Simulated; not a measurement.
# LaCrGe₃ as a permanent magnet or memory bit: energy product, quality factor and smallest stable particle from the computed anisotropy

LaCrGe₃ is a hexagonal metal whose chromium moments order ferromagnetically below about 90 K. A permanent magnet needs a large magnetisation and an anisotropy that holds it against its own field. A memory bit can do with less magnetisation, but its anisotropy must also withstand thermal agitation in a very small volume. The computed moment and anisotropy energy show which of the two uses this compound could serve, if cooling is accepted.

| quantity | symbol | value | unit | origin |
| --- | --- | --- | --- | --- |
| energy per cell with the magnetisation in the basal plane (azimuth 0° from Cartesian x) less that along the main axis | ΔE_90 | 0.2367 | meV | computed [1] |
| spin moment per cell | M | 2.665 | μB | computed [2] |
| cell volume | V | 192 | Å³ | from the cell |
| Curie temperature | T_C | 91.4 | K | measured [3] |
| operating temperature, below 0.6 T_C | T | 40 | K | chosen condition |
| retention time | τ | 10 | years | chosen condition |
| attempt time | τ_0 | 1×10⁻⁹ | s | chosen condition (usual order of magnitude) |
| energy in the basal plane at azimuth 30°, which shows the in-plane anisotropy | ΔE_90' | 0.2367 | meV | computed [1] |

[1] Computed: unnamed code, PBEsol, k mesh 6×6×6 (10×10×10 for the response sums), smearing 0.05 eV, spin-orbit coupling by the force theorem (second variation).

[2] Computed: unnamed code, PBEsol, k mesh 6×6×6 (10×10×10 for the response sums), smearing 0.05 eV.

[3] Measured: "Magnetic and structural properties of the intermetallic Ce(1-x)LaxCrGe3 series of compounds" (2021, arXiv:2109.07366); SQUID-VSM magnetometry; arc-melted, annealed polycrystal; AC susceptibility on the same compound gives 96.8(8) K; not quite like for like: inconsistent.

Constants: e = 1.6022×10⁻¹⁹ C; μ_B = 9.2740×10⁻²⁴ J/T; μ_0 = 1.2566×10⁻⁶ N/A²; k_B = 1.3806×10⁻²³ J/K.

## A student's solution, with one error

Turning the magnetisation from the main axis into the basal plane costs energy, so the main axis is the easy one. The anisotropy energy density is

K = ΔE₉₀/V = (0.2367×10⁻³ × 1.6022×10⁻¹⁹ J)/(192×10⁻³⁰ m³)

K = (3.792×10⁻²³ J)/(1.920×10⁻²⁸ m³) = 0.1975×10⁶ J/m³ = 0.1975 MJ/m³

The saturation magnetisation is

M_s = Mμ_B/V = (2.665 × 9.2740×10⁻²⁴ J/T)/(192×10⁻³⁰ m³) = 0.1287×10⁶ A/m

The largest energy product of a square loop is then

(BH)max = (μ₀M_s)²/4 = (1.2566×10⁻⁶ × 0.1287×10⁶)²/4 = 6.54×10⁻³ MJ/m³ = 6.54 kJ/m³

## Tutor's comment: one μ₀ too many

K and M_s are right; the energy product is not. The product μ₀M_s is a polarisation in tesla,

μ₀M_s = 1.2566×10⁻⁶ N/A² × 0.1287×10⁶ A/m = 0.162 T

and its square is in T², which is not an energy density. The expression comes from the cgs form (4πM)²/4, where B and H share the same dimensions. In SI only B carries a μ₀.

The derivation settles the matter. On an ideal square loop the magnetisation stays at M_s while the field is reversed, so B = μ₀(H + M_s). The product −BH = −μ₀H(H + M_s) is largest at H = −M_s/2, which gives

(BH)max = μ₀M_s²/4 = 1.2566×10⁻⁶ × (0.1287×10⁶)²/4 J/m³ = 5.20 kJ/m³

The wrong value is too high by a factor of only 1.26, the bare number in μ₀ without its power of ten. The student labelled the result MJ/m³, but with SI inputs throughout nothing supplies that factor of a million. The size looks plausible, and only the unit gives the error away.

## Does the anisotropy hold the moments?

The bound requires a coercivity above M_s/2. The quality factor compares K with the demagnetising energy of a film magnetised along its normal:

Q = 2K/(μ₀M_s²) = 2 × 0.1975×10⁶/(1.2566×10⁻⁶ × (0.1287×10⁶)²) = 19.0

Q also measures the ideal reversal field. With a field H against the magnetisation, the energy density is K sin²θ + μ₀M_sH cos θ. For small θ its angular part is (K − μ₀M_sH/2)θ², which turns negative at H = 2K/(μ₀M_s) = QM_s. Real coercivities reach only a fraction of this field, but about one part in 38 would be enough here.

The weakness of the magnet is therefore its magnetisation. Even the ideal energy product lies well below that of common ceramic magnets, and it is available only in the cold. It varies as M_s², and the moment may be overestimated: semilocal functionals leave out much of the spin fluctuation in itinerant magnets such as this one. A moment lower by a rough 10 % would take about 20 % off the energy product.

For a film the prospect is better. The anisotropy can keep the moments along the normal, although the film may still split into up and down domains.

## The smallest particle at 40 K

In a single-domain particle whose moments turn together, reversal passes through the basal plane and meets a barrier KV_p. The computed energy is the same at both azimuths, so no direction in the plane offers an easier path. The Néel–Arrhenius law τ = τ₀ exp(KV_p/k_BT) sets the barrier for ten years, with 3.156×10⁷ s in a year:

Δ = ln(τ/τ₀) = ln(10 × 3.156×10⁷/1×10⁻⁹) = 40.3

V_p = Δk_BT/K = (40.3 × 1.3806×10⁻²³ × 40 J)/(0.1975×10⁶ J/m³)

V_p = (2.226×10⁻²⁰ J)/(0.1975×10⁶ J/m³) = 113 nm³

A sphere of this volume has the diameter

d = (6V_p/π)^(1/3) = (6 × 113/π)^(1/3) nm = 6.00 nm

This is a lower limit for a useful bit. Ten years is the mean waiting time, and a particle flips within it with probability 1 − 1/e. For a small flip probability p, the mean time must be longer by about 1/p, which adds ln(1/p) to Δ. One flip in a million adds about 14, hence a third more volume and a tenth more diameter.

K and M_s are also zero-temperature values. If K falls as M_s³, the rule for single-ion anisotropy, the diameter grows as 1/M_s; for an itinerant magnet that rule is only a guide. Finally, an outer layer one cell thick, about 0.6 nm, holds roughly half of such a sphere, and its anisotropy need not be that of the bulk.

## The angular law and the size of K

Reversing all moments leaves the energy unchanged, so in a uniaxial crystal it can be written E(θ) = K₁ sin²θ + K₂ sin⁴θ + …, here per unit volume. Second order in spin-orbit coupling gives only the first term. At 45° the energy per cell should then be half that at 90°:

ΔE₄₅ = ΔE₉₀ sin²45° = 0.2367/2 meV = 0.1183 meV

| quantity | estimate | reference | unit | estimate less reference |
| --- | --- | --- | --- | --- |
| energy per cell at 45° from the main axis, azimuth 0° | 0.1183 | 0.1184 (a) | meV | −1.0×10⁻⁴ (−0.1 %) |
| energy per cell, basal plane less main axis | 0.2367 | 0.2623 (b) | meV | −0.026 (−9.8 %) |

(a) Full calculation, as in [1].

(b) Second calculation, same functional: the same with tetrahedron integration in place of smearing.

At 45° the law and the full calculation agree within rounding. With a K₂ term, the energy at 45° would differ from half the energy at 90° by −K₂V/4, so in this calculation K₂ is no more than a few thousandths of K₁. With tetrahedron integration the sin⁴θ term is larger, about 6 % of the first. The single constant K is thus a good description of the barrier's shape, though not as exact as the agreement at 45° suggests.

The height of the barrier is less certain. Tetrahedron integration gives a larger anisotropy energy, and the value used here lies 9.8 % below it. The two calculations differ only in how they integrate over the zone, so this difference is a numerical uncertainty in K, and neither value is a measurement. Since d varies as K^(−1/3), the larger K would shrink the particle by only about 3 %. Anisotropy energies at this level can be wrong by a rough factor of two. Half the K would enlarge the diameter by about a quarter and leave Q near 10, so the compound would remain a poor permanent magnet but a possible cryogenic memory material.

Run time: 2.1 min on 4 threads of Intel Xeon 6975P-C (Granite Rapids), shared host (SCF and magnetic anisotropy, from a saved state, PBEsol, spin-polarised, LaCrGe3, 10 atoms, k-mesh 6×6×6, cutoff 420 eV). The earlier runs whose files it reads are not counted.

[Starting structures of one or more of these runs were taken from the Crystallography Open Database.]
